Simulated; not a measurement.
# SiC (F-43m): C_Si-V_C, q = 0

Wanted: the geometry of C_Si-V_C at charge 0 in SiC (F-43m), and the states that it brings. We take a cell of 64 host atoms with 1 site emptied and 1 C put on a site of the host.

Calculated with an electronic-structure code; plane-wave PAW DFT, LDA; relaxation and single points of a defect supercell.

## (1) The starting structure

The cell holds 63 atoms: 31 Si and 32 C. Cell: a = 8.658 Å, b = 8.658 Å, c = 8.658 Å, α = 90.0°, β = 90.0°, γ = 90.0°. It derives from SiC (space group F-43m). Nearest the centre at fractional (0.438, 0.438, 0.438): C56 at 0.94 Å, C30 at 2.36 Å, C45 at 2.36 Å, C52 at 2.36 Å, Si33 at 2.36 Å, Si11 at 2.36 Å, Si18 at 2.36 Å, Si27 at 3.20 Å.

Screening for the image-charge correction: ε∞ = 7.06, ε0 = 10.43, computed on the host (DFPT, PBEsol, on the r2SCAN cell), and a cell off the functional's own equilibrium shifts the ionic part.

The cell's shortest repeat is 8.7 Å.

Spin is on, and the cell's moment is fixed at 2 μB.

## (2) Relaxation, LDA

Random displacements of about 0.05 Å break the site symmetry at the start, so that the relaxation can reach a distorted minimum if there is one. Forces are taken at the zone centre alone. The moment is locked at 2 μB to get this spin state; other moments, where tried, are runs of their own.

The input, q0_M2.relax_smeared/input.yaml:

```yaml
crystal:
  lattice:
    - [8.65794604, 0.0, 0.0]
    - [0.0, 0.0, -8.65794604]
    - [0.0, 8.65794604, 0.0]
  atoms:
    - { symbol: Si, position: [0.0, 0.0, 0.0] }
    - { symbol: Si, position: [0.0, 0.25, 0.25] }
    - { symbol: Si, position: [0.25, 0.0, 0.25] }
    - { symbol: Si, position: [0.25, 0.25, 0.0] }
    - { symbol: C, position: [0.125, 0.125, 0.375] }
    - { symbol: C, position: [0.125, 0.375, 0.125] }
    - { symbol: C, position: [0.375, 0.125, 0.125] }
    - { symbol: Si, position: [0.0, 0.0, 0.5] }
    - { symbol: Si, position: [0.0, 0.25, 0.75] }
    - { symbol: Si, position: [0.25, 0.0, 0.75] }
    - { symbol: Si, position: [0.25, 0.25, 0.5] }
    - { symbol: C, position: [0.125, 0.125, 0.875] }
    - { symbol: C, position: [0.125, 0.375, 0.625] }
    - { symbol: C, position: [0.375, 0.125, 0.625] }
    - { symbol: C, position: [0.375, 0.375, 0.875] }
    - { symbol: Si, position: [0.0, 0.5, 0.0] }
    - { symbol: Si, position: [0.0, 0.75, 0.25] }
    - { symbol: Si, position: [0.25, 0.5, 0.25] }
    - { symbol: Si, position: [0.25, 0.75, 0.0] }
    - { symbol: C, position: [0.125, 0.625, 0.375] }
    - { symbol: C, position: [0.125, 0.875, 0.125] }
    - { symbol: C, position: [0.375, 0.625, 0.125] }
    - { symbol: C, position: [0.375, 0.875, 0.375] }
    - { symbol: Si, position: [0.0, 0.5, 0.5] }
    - { symbol: Si, position: [0.0, 0.75, 0.75] }
    - { symbol: Si, position: [0.25, 0.5, 0.75] }
    - { symbol: Si, position: [0.25, 0.75, 0.5] }
    - { symbol: C, position: [0.125, 0.625, 0.875] }
    - { symbol: C, position: [0.125, 0.875, 0.625] }
    - { symbol: C, position: [0.375, 0.625, 0.625] }
    - { symbol: C, position: [0.375, 0.875, 0.875] }
    - { symbol: Si, position: [0.5, 0.0, 0.0] }
    - { symbol: Si, position: [0.5, 0.25, 0.25] }
    - { symbol: Si, position: [0.75, 0.0, 0.25] }
    - { symbol: Si, position: [0.75, 0.25, 0.0] }
    - { symbol: C, position: [0.625, 0.125, 0.375] }
    - { symbol: C, position: [0.625, 0.375, 0.125] }
    - { symbol: C, position: [0.875, 0.125, 0.125] }
    - { symbol: C, position: [0.875, 0.375, 0.375] }
    - { symbol: Si, position: [0.5, 0.0, 0.5] }
    - { symbol: Si, position: [0.5, 0.25, 0.75] }
    - { symbol: Si, position: [0.75, 0.0, 0.75] }
    - { symbol: Si, position: [0.75, 0.25, 0.5] }
    - { symbol: C, position: [0.625, 0.125, 0.875] }
    - { symbol: C, position: [0.625, 0.375, 0.625] }
    - { symbol: C, position: [0.875, 0.125, 0.625] }
    - { symbol: C, position: [0.875, 0.375, 0.875] }
    - { symbol: Si, position: [0.5, 0.5, 0.0] }
    - { symbol: Si, position: [0.5, 0.75, 0.25] }
    - { symbol: Si, position: [0.75, 0.5, 0.25] }
    - { symbol: Si, position: [0.75, 0.75, 0.0] }
    - { symbol: C, position: [0.625, 0.625, 0.375] }
    - { symbol: C, position: [0.625, 0.875, 0.125] }
    - { symbol: C, position: [0.875, 0.625, 0.125] }
    - { symbol: C, position: [0.875, 0.875, 0.375] }
    - { symbol: C, position: [0.5, 0.5, 0.5] }
    - { symbol: Si, position: [0.5, 0.75, 0.75] }
    - { symbol: Si, position: [0.75, 0.5, 0.75] }
    - { symbol: Si, position: [0.75, 0.75, 0.5] }
    - { symbol: C, position: [0.625, 0.625, 0.875] }
    - { symbol: C, position: [0.625, 0.875, 0.625] }
    - { symbol: C, position: [0.875, 0.625, 0.625] }
    - { symbol: C, position: [0.875, 0.875, 0.875] }
  host:
    repeats: [2, 2, 2]
    atoms:
      - { symbol: Si, position: [0.0, 0.0, 0.0] }
      - { symbol: Si, position: [0.0, 0.5, 0.5] }
      # ... 6 more atoms of the perfect host
basis:
  ecutwfc: 420
  xc_grid: 2
hamiltonian:
  xc: lda
kpoints:
  mp_grid: { grid: [1, 1, 1] }
magnetization:
  spin_polarized: true
  initial_magnetization: 2
  spin_locking: { lock_magnetization: hard }
scf:
  occupations: { method: fermi_dirac, width: 0.01 }
  max_iter: 60
output:
  forces: true
  charged_corrections:
    epsilon: 7.06
    static_epsilon: 10.43
    defect_position: [0.4375, 0.4375, 0.4375]
relax:
  f_tol: 0.01
  max_steps: 80
  random_displacement: { amplitude: 0.05, seed: 5949 }
checkpoint:
  write: "../q0_M2.relax_smeared.run"
  compress: false
  write_wavefunctions: true
  write_every: 100000
```

The run is started by

```
dft run input.yaml --threads 4 --pin off --max-ram 9420MiB --backend cpu --events-out ev --progress --plain --runs-dir out
```

Numbers of over 12 decimals in the logs are rounded to 6 here.

Log:

```text
[... repeated set-up lines and file paths are left out, and long positions are rounded to six places ...]
Engine: dft, aarch64-unknown-linux-gnu
Pseudopotentials: kind: paw
Pseudopotential: Si, paw, valence charge 4, recommended cutoff 420 eV (normal), Si.paw
Pseudopotential: C, paw, valence charge 4, recommended cutoff 420 eV (normal), C.paw
Functional definition: SPW92
  exchange = slater_x
  correlation = pw_c
Crystal: 63 atoms, lattice volume = 649.000 Å³
Basis set: ecut = 420 eV, 12797 PW (Γ), exchange–correlation on 120×120×120 points (8 copies of the dense FFT grid, shifted against one another)
Bands: 190, of which v1, the nominal top of the filled ones, is band 126 counted from 1 (125 counted from 0)
Symmetry: 1 space group operations
k-points: 1
Non-local potential: Si, projectors of the file, l = 0: 2, l = 1: 2, l = 2: 2
Non-local potential: C, projectors of the file, l = 0: 2, l = 1: 2, l = 2: 1
PAW form: soft (Blöchl's): semilocal exchange-correlation on the pseudo side does not see the compensation charge
PAW frozen core: Si, regenerated for the run's functional, and the local potential with it (the file was generated under x = pbe(κ = 0.804, μ = 0.219515), c = pbe(β = 0.066725))
PAW frozen core: C, regenerated for the run's functional, and the local potential with it (the file was generated under x = pbe(κ = 0.804, μ = 0.219515), c = pbe(β = 0.066725))
PAW one-centre angular grid: Si, 110 points (default); XC on 64 Gauss nodes
PAW one-centre angular grid: C, 110 points (default); XC on 64 Gauss nodes
Initial density: superposition of atomic densities (chi_scale 0.1, normalization cell)
Starting moments: Σ|m| = 2 μB on 63 of 63 sites
Initial wavefunctions: pseudopotential atomic-orbital guess
Functional: x = slater, c = lda
SCF iter   1: F=—  HF=-26707.749570 eV  |F-HF|=—  |Δ(HF+E_count)|=         —  Δρ=7.83e-2 (↑7.66e-2 ↓7.83e-2)  dr2=1.93e2  dr2_m=1.83e-1  M=2.000 μB ∫|m|=2.002 μB  β_m=0.30  ethr=3.10e-3  ⟨swp⟩=6.0  Hψ=1742  notcnv=0  defer=46
preconditioner: auto → Resta (q_TF=auto, 2.330 Å⁻¹)  ε∞=4.3  [insulator: Δε(μ)=0.054 eV  Ē_g=12.817 eV  σ=0.010 eV  W_gap=0.88  n_scr=146 (ndim 8)  ℏωp=23.1 eV  f_vac=0.000  D(μ)=11.64/eV (n_scr^D=80)  ε∞_Penn≈4.3]
spin=Collinear: Resta preconditioning applied to the charge; magnetization (m = ρ↑ − ρ↓) channel mixes plain (no charge-response kernel on spin).
SCF iter   2: F=—  HF=-26665.662201 eV  |F-HF|=—  |Δ(HF+E_count)|=    4.21e1  Δρ=4.28e-2 (↑4.19e-2 ↓4.28e-2)  dr2=5.63e1  dr2_m=1.14e-1  M=2.000 μB ∫|m|=2.006 μB  β_m=0.47  ethr=3.10e-3  ⟨swp⟩=3.0  Hψ=711  notcnv=0  defer=116
SCF iter   3: F=—  HF=-26648.484758 eV  |F-HF|=—  |Δ(HF+E_count)|=    1.72e1  Δρ=1.13e-2 (↑1.11e-2 ↓1.13e-2)  dr2=2.15e0  dr2_m=1.67e-2  M=2.000 μB ∫|m|=2.033 μB  β_m=0.64  ethr=3.10e-3  ⟨swp⟩=3.0  Hψ=709  notcnv=0  defer=117
SCF iter   4: F=—  HF=-26647.895456 eV  |F-HF|=—  |Δ(HF+E_count)|=   5.89e-1  Δρ=3.89e-3 (↑3.89e-3 ↓3.24e-3)  dr2=3.48e-1  dr2_m=2.14e-3  M=2.000 μB ∫|m|=2.063 μB  β_m=0.61  ethr=8.51e-4  ⟨swp⟩=2.5  Hψ=551  notcnv=0  defer=117
SCF iter   5: F=—  HF=-26647.830838 eV  |F-HF|=—  |Δ(HF+E_count)|=   6.46e-2  Δρ=7.73e-4 (↑6.75e-4 ↓7.73e-4)  dr2=1.51e-2  dr2_m=2.54e-4  M=2.000 μB ∫|m|=2.074 μB  β_m=0.76  ethr=1.38e-4  ⟨swp⟩=3.0  Hψ=485  notcnv=0  defer=117
SCF iter   6: F=—  HF=-26647.829941 eV  |F-HF|=—  |Δ(HF+E_count)|=   8.97e-4  Δρ=3.07e-4 (↑3.07e-4 ↓2.34e-4)  dr2=2.73e-3  dr2_m=3.95e-5  M=2.000 μB ∫|m|=2.077 μB  β_m=0.75  ethr=5.98e-6  ⟨swp⟩=3.0  Hψ=489  notcnv=0  defer=117
SCF iter   7: F=—  HF=-26647.829715 eV  |F-HF|=—  |Δ(HF+E_count)|=   2.26e-4  Δρ=9.78e-5 (↑9.78e-5 ↓9.11e-5)  dr2=1.17e-4  dr2_m=7.61e-6  M=2.000 μB ∫|m|=2.078 μB  β_m=0.84  ethr=1.08e-6  ⟨swp⟩=2.0  Hψ=438  notcnv=0  defer=117
SCF iter   8: F=—  HF=-26647.829641 eV  |F-HF|=—  |Δ(HF+E_count)|=   7.44e-5  Δρ=2.40e-5 (↑2.40e-5 ↓2.28e-5)  dr2=1.47e-5  dr2_m=6.14e-7  M=2.000 μB ∫|m|=2.079 μB  β_m=0.82  ethr=4.62e-8  ⟨swp⟩=2.0  Hψ=617  notcnv=0  defer=117
SCF iter   9: F=—  HF=-26647.829639 eV  |F-HF|=—  |Δ(HF+E_count)|=   2.43e-6  Δρ=6.23e-6 (↑6.23e-6 ↓5.53e-6)  dr2=4.16e-7  dr2_m=1.09e-7  M=2.000 μB ∫|m|=2.079 μB  β_m=0.85  ethr=9.92e-10  ⟨swp⟩=4.0  Hψ=1027  notcnv=0
SCF iter  10: F=-26647.829639 eV  HF=-26647.829639 eV  |F-HF|=1.65e-8  |Δ(HF+E_count)|=   9.88e-9  Δρ=1.71e-6 (↑1.71e-6 ↓1.56e-6)  dr2=3.17e-8  dr2_m=1.07e-8  M=2.000 μB ∫|m|=2.079 μB  ethr=1.65e-10  ⟨swp⟩=3.0  Hψ=771  notcnv=0
SCF 1 converged in 10 iterations: F = -26647.829639 eV  dr2 = 3.17e-8
  greatest PAW one-centre occupation: 0.669 electrons in one spin orbital (limit 2), on the C atom at site 55 (counted from 0), in its partial waves of l = 0
relax step   1: F+E_penalty+E_count = -26647.82963856 eV  Δ(F+E_penalty+E_count) = +0.000e0 eV  max|allowed force component| = 2.565e0 eV/Å  Δτ_max = 0.0000 Å  (10 SCF iters, dr2 threshold 2.50e-6 eV, accepted)
[... the SCF cycles and remarks between the steps are left out from here to the last step ...]
relax step   2: F+E_penalty+E_count = -26650.35568205 eV  Δ(F+E_penalty+E_count) = -2.526e0 eV  max|allowed force component| = 1.994e0 eV/Å  Δτ_max = 0.1949 Å  (7 SCF iters, dr2 threshold 1.00e-4 eV, accepted)
relax step   3: F+E_penalty+E_count = -26652.22875304 eV  Δ(F+E_penalty+E_count) = -1.873e0 eV  max|allowed force component| = 7.182e-1 eV/Å  Δτ_max = 0.1931 Å  (7 SCF iters, dr2 threshold 1.00e-4 eV, accepted)
relax step   4: F+E_penalty+E_count = -26652.27942410 eV  Δ(F+E_penalty+E_count) = -5.067e-2 eV  max|allowed force component| = 9.975e-1 eV/Å  Δτ_max = 0.1846 Å  (7 SCF iters, dr2 threshold 6.69e-5 eV, accepted)
relax step   5: F+E_penalty+E_count = -26652.25952805 eV  Δ(F+E_penalty+E_count) = +1.990e-2 eV  max|allowed force component| = 5.125e-1 eV/Å  Δτ_max = 0.0698 Å  (7 SCF iters, dr2 threshold 1.00e-4 eV, rejected (line search))
relax step   6: F+E_penalty+E_count = -26652.35874889 eV  Δ(F+E_penalty+E_count) = -7.932e-2 eV  max|allowed force component| = 5.967e-1 eV/Å  Δτ_max = 0.0340 Å  (8 SCF iters, accepted)
relax step   7: F+E_penalty+E_count = -26652.39561257 eV  Δ(F+E_penalty+E_count) = -3.686e-2 eV  max|allowed force component| = 4.268e-2 eV/Å  Δτ_max = 0.0667 Å  (5 SCF iters, dr2 threshold 1.00e-4 eV, accepted)
relax step   8: F+E_penalty+E_count = -26652.39561553 eV  Δ(F+E_penalty+E_count) = -2.951e-6 eV  max|allowed force component| = 4.425e-2 eV/Å  Δτ_max = 0.0000 Å  (4 SCF iters, accepted)
relax step   9: F+E_penalty+E_count = -26652.39595997 eV  Δ(F+E_penalty+E_count) = -3.444e-4 eV  max|allowed force component| = 1.133e-2 eV/Å  Δτ_max = 0.0025 Å  (6 SCF iters, dr2 threshold 1.22e-7 eV, accepted)
relax step  10: F+E_penalty+E_count = -26652.39601944 eV  Δ(F+E_penalty+E_count) = -5.947e-5 eV  max|allowed force component| = 5.984e-3 eV/Å  Δτ_max = 0.0010 Å  (5 SCF iters, accepted)
relax step  11: F+E_penalty+E_count = -26652.39604061 eV  Δ(F+E_penalty+E_count) = -2.116e-5 eV  max|allowed force component| = 2.053e-3 eV/Å  Δτ_max = 0.0010 Å  (5 SCF iters, accepted)
relax step  12: F+E_penalty+E_count = -26652.39604305 eV  Δ(F+E_penalty+E_count) = -2.442e-6 eV  max|allowed force component| = 1.461e-3 eV/Å  Δτ_max = 0.0003 Å  (4 SCF iters, accepted)
relax step  13: F+E_penalty+E_count = -26652.39604481 eV  Δ(F+E_penalty+E_count) = -1.767e-6 eV  max|allowed force component| = 9.901e-4 eV/Å  Δτ_max = 0.0003 Å  (4 SCF iters, accepted)
relax step  14: F+E_penalty+E_count = -26652.39604632 eV  Δ(F+E_penalty+E_count) = -1.503e-6 eV  max|allowed force component| = 1.425e-3 eV/Å  Δτ_max = 0.0003 Å  (5 SCF iters, accepted)
SCF iter   1: F=—  HF=-26652.396152 eV  |F-HF|=—  |Δ(HF+E_count)|=         —  Δρ=7.76e-5 (↑7.76e-5 ↓3.36e-5)  dr2=9.56e-5  dr2_m=9.88e-6  M=2.000 μB ∫|m|=2.074 μB  β_m=0.30  ethr=3.81e-7  ⟨swp⟩=4.0  Hψ=734  notcnv=0  defer=117
SCF iter   2: F=—  HF=-26652.396054 eV  |F-HF|=—  |Δ(HF+E_count)|=   9.81e-5  Δρ=5.57e-5 (↑5.57e-5 ↓2.10e-5)  dr2=4.56e-5  dr2_m=5.10e-6  M=2.000 μB ∫|m|=2.074 μB  β_m=0.63  ethr=3.80e-8  ⟨swp⟩=1.0  Hψ=438  notcnv=0  defer=117
SCF iter   3: F=—  HF=-26652.396051 eV  |F-HF|=—  |Δ(HF+E_count)|=   3.28e-6  Δρ=7.16e-6 (↑6.20e-6 ↓7.16e-6)  dr2=1.24e-6  dr2_m=3.05e-8  M=2.000 μB ∫|m|=2.074 μB  β_m=0.61  ethr=1.81e-8  ⟨swp⟩=2.5  Hψ=504  notcnv=0  defer=117
iter 4 did not close the SCF: its close was put off for a magnetic moment that had not settled (scf_convergence_deferred on its scf_iter line)
SCF iter   4: F=-26652.396051 eV  HF=-26652.396051 eV  |F-HF|=3.19e-9  |Δ(HF+E_count)|=   2.00e-7  Δρ=2.62e-6 (↑1.76e-6 ↓2.62e-6)  dr2=8.55e-8  dr2_m=5.07e-9  M=2.000 μB ∫|m|=2.074 μB  β_m=0.81  ethr=3.97e-11  ⟨swp⟩=3.0  Hψ=1220  notcnv=0
iter 5 did not close the SCF: its close was put off for a magnetic moment that had not settled (scf_convergence_deferred on its scf_iter line)
SCF iter   5: F=-26652.396051 eV  HF=-26652.396051 eV  |F-HF|=1.47e-8  |Δ(HF+E_count)|=   1.05e-8  Δρ=7.88e-7 (↑7.88e-7 ↓5.99e-7)  dr2=1.93e-8  dr2_m=3.77e-10  M=2.000 μB ∫|m|=2.074 μB  β_m=0.76  ethr=3.39e-11  ⟨swp⟩=2.0  Hψ=903  notcnv=0
SCF iter   6: F=-26652.396051 eV  HF=-26652.396051 eV  |F-HF|=1.45e-9  |Δ(HF+E_count)|=   1.96e-9  Δρ=2.75e-7 (↑2.75e-7 ↓1.89e-7)  dr2=1.93e-9  dr2_m=6.40e-11  M=2.000 μB ∫|m|=2.074 μB  ethr=7.64e-12  ⟨swp⟩=1.0  Hψ=903  notcnv=0
SCF 15 converged in 6 iterations: F = -26652.396051 eV  dr2 = 1.93e-9
relax step  15: F+E_penalty+E_count = -26652.39605056 eV  Δ(F+E_penalty+E_count) = -4.240e-6 eV  max|allowed force component| = 2.013e-3 eV/Å  Δτ_max = 0.0009 Å  (6 SCF iters, accepted)
NSCF: frozen V_eff on 1 k-points
the band table was solved once a step of the walk had ended and its energy, with any forces and stress, was formed, with the checks that follow a solve (2050 applications of the Hamiltonian). They found nothing against the state; [...]
SCF converged after 6 iterations
Stability checked in part: among states of this total moment the steps that led to this state did not find it unstable. No probe was made; neither looks for a lower state of another moment (fixed_total_moment; see scf.lower_state_search)
Magnetization: 2.0000 μB (127.0000 up, 125.0000 down)
Absolute magnetization: 2.0780 μB (∫|ρ↑−ρ↓|, with the PAW one-centre terms)
Spin contamination: 0.0014 ħ² per cell (⟨S²⟩ above its minimum at these occupations)
Per-site moments (μB) at R_I (Å): [(0.00584596, 0.770042), (0.00451547, 0.769780), (0.0044402, 0.770399), [... 60 left out ...]
Free energy (F): -26652.396051 eV
Harris-Foulkes:  -26652.396051 eV  (|F-HF|=1.45e-9)
Internal energy: -26652.394741 eV  (E = F + TS)
E sigma→0 (E₀):  -26652.395396 eV
Entropy (-TS):   -0.001310 eV (-0.021 meV/atom)
Fermi energy:    10.598097 (↑ 10.615307, ↓ 9.871491) eV
--- Per-component energies (eV) ---
  E_band       = 840.804812
  E_kinetic    = 4314.371997
  E_local      = -3593.309988  (includes V_loc(G=0)·N_el)
  E_nonlocal   = 1697.693011
  E_hartree    = 1103.435881
  E_xc         = -3294.022593
  E_vxc        = -3450.496978  (∫ρ·V_xc dr)
  E_paw        = -18010.518040  (= ΣΔE_a)
  E_vpaw       = -334.325283  (= ΣTr[D̂ρ^β])
  E_aug_tail   = 0.000485  (compensation charges beyond the density's cutoff)
  E_ewald      = -8874.670386
  E_core_change = 4.624893  (= ΣΔE_core)
  E_smearing   = -0.001310  (= −TS)
  E_closure    = 0.000000  (closes the sum)
  Σ components = -26652.396051   (vs F -26652.396051, Δ=0.00e0)
--- Forces (eV/Å), atoms counted from 1 ---
  atom   1  Si     0.00014467    -0.00006091     0.00066720
  atom   2  Si     0.00016398     0.00027573    -0.00079772
  [... 8 atoms left out ...]
  atom  11  Si     0.00080075    -0.00178661    -0.00194983
  [... 2 atoms left out ...]
  atom  14  C     -0.00058807     0.00079910     0.00087257
  [... 3 atoms left out ...]
  atom  18  Si     0.00005848     0.00155801     0.00111925
  [... 11 atoms left out ...]
  atom  30  C     -0.00082463    -0.00070557     0.00064090
  [... 2 atoms left out ...]
  atom  33  Si     0.00177845    -0.00174951     0.00178289
  [... 2 atoms left out ...]
  atom  36  C     -0.00075256     0.00022764    -0.00052383
  [... 4 atoms left out ...]
  atom  41  Si     0.00024819    -0.00001298    -0.00064852
  [... 3 atoms left out ...]
  atom  45  C     -0.00096410    -0.00125091     0.00020198
  [... 6 atoms left out ...]
  atom  52  C     -0.00048372    -0.00069295     0.00062347
  [... 3 atoms left out ...]
  atom  56  C      0.00078956     0.00096680     0.00020853
  [... 7 atoms left out ...]
  max |Σ_I F_I| component: 5.57e-6 eV/Å
--- Band table (eV) ---
  k-point 0 ↑: bands = ["-6.4622", "-5.6020", "-4.6095", "-4.5916", [... 182 left out ...] "18.0256", "18.0305", "18.0517", "18.0650"]
  k-point 0 ↓: bands = ["-6.3963", "-5.5342", "-4.5745", "-4.5594", [... 182 left out ...] "18.0787", "18.0826", "18.0936", "18.1183"]
--- Relaxed structure (15 steps of the walk, 14 accepted, 0 SCFs on fresh bases) ---
  F+E_penalty+E_count = -26652.39605056 eV   max|allowed force component| = 2.013e-3 eV/Å
  atoms:
    - { symbol: Si, position: [-0.000393, 0.000288, -0.001746] }
    - { symbol: Si, position: [-0.003179, 0.248495, 0.248924] }
    [... 8 atoms left out ...]
    - { symbol: Si, position: [0.245007, 0.244738, 0.496088] }
    [... 2 atoms left out ...]
    - { symbol: C, position: [0.375642, 0.128629, 0.621159] }
    [... 3 atoms left out ...]
    - { symbol: Si, position: [0.242535, 0.498809, 0.243934] }
    [... 11 atoms left out ...]
    - { symbol: C, position: [0.396843, 0.613562, 0.612299] }
    [... 2 atoms left out ...]
    - { symbol: Si, position: [0.497667, 0.243087, 0.244748] }
    [... 2 atoms left out ...]
    - { symbol: C, position: [0.622330, 0.128687, 0.375237] }
    [... 4 atoms left out ...]
    - { symbol: Si, position: [0.498787, 0.257030, 0.746169] }
    [... 3 atoms left out ...]
    - { symbol: C, position: [0.613107, 0.397148, 0.612415] }
    [... 6 atoms left out ...]
    - { symbol: C, position: [0.612566, 0.613134, 0.396636] }
    [... 3 atoms left out ...]
    - { symbol: C, position: [0.534800, 0.535178, 0.534372] }
    [... 7 atoms left out ...]
```

Run time: 69 s. Hardware: 4 threads of Arm Neoverse V1, shared host; peak memory 0.95 GiB; 4.4 min of CPU time.

Step by step:

```csv
step,energy less that of the first step (eV),largest force component (eV/Å)
1,0.0000,2.5651
2,-2.5260,1.9945
3,-4.3991,0.7182
4,-4.4498,0.9975
5,-4.4299,0.5125
6,-4.5291,0.5967
7,-4.5660,0.0427
8,-4.5660,0.0443
9,-4.5663,0.0113
10,-4.5664,0.0060
11,-4.5664,0.0021
12,-4.5664,0.0015
13,-4.5664,0.0010
14,-4.5664,0.0014
15,-4.5664,0.0020
```

Relaxation step 5 was tried and not accepted.

The atoms that moved most (Å, from the sites as typed, ahead of the random displacement, the mean shift of all atoms taken out):

```csv
atom,dx,dy,dz,length
C56,0.300,0.299,-0.300,0.519
C52,-0.109,0.189,0.107,0.243
C30,0.188,-0.109,0.103,0.241
C45,-0.104,-0.108,-0.187,0.240
Si18,-0.066,-0.051,0.015,0.084
Si33,-0.021,-0.044,0.064,0.081
Si49,-0.011,0.067,0.040,0.078
Si50,-0.039,0.067,0.009,0.078
```

The largest force component ends at 0.0020 eV/Å, within the tolerance of 0.01 eV/Å. The energy fell by 4.57 eV, counted from the randomly displaced start.

The atoms nearest to the centre after the run:

```csv
atom,distance (Å)
C56,1.459
C45,2.174
C52,2.176
C30,2.177
Si11,2.412
Si33,2.427
Si18,2.437
Si50,3.135
Si49,3.137
Si43,3.139
Si41,3.141
Si26,3.141
Si27,3.141
C37,3.156
C13,3.156
C14,3.157
```

Among the atoms that came to bonding distance: C30–C56 1.53 Å (from 1.87); C45–C56 1.53 Å (from 1.87); C52–C56 1.53 Å (from 1.87).

[end of part 1 of 2]

[Logs are printed without paths, hosts, clocks, repeated set-up lines and the standing remarks that a program may print on its own settings, such as how far it seeks lower states.]

[Hosts, paths, dates, database ids (printed as entryN), source tags and the programs' standing remarks are cut or masked in the printed files.]

[A defect's name tells the site on which it was built; relaxed atoms can leave that site.]

[For some hosts the program warned that the k-mesh of the response run may be too coarse for force constants and the static dielectric constant; such warnings are not shown here.]
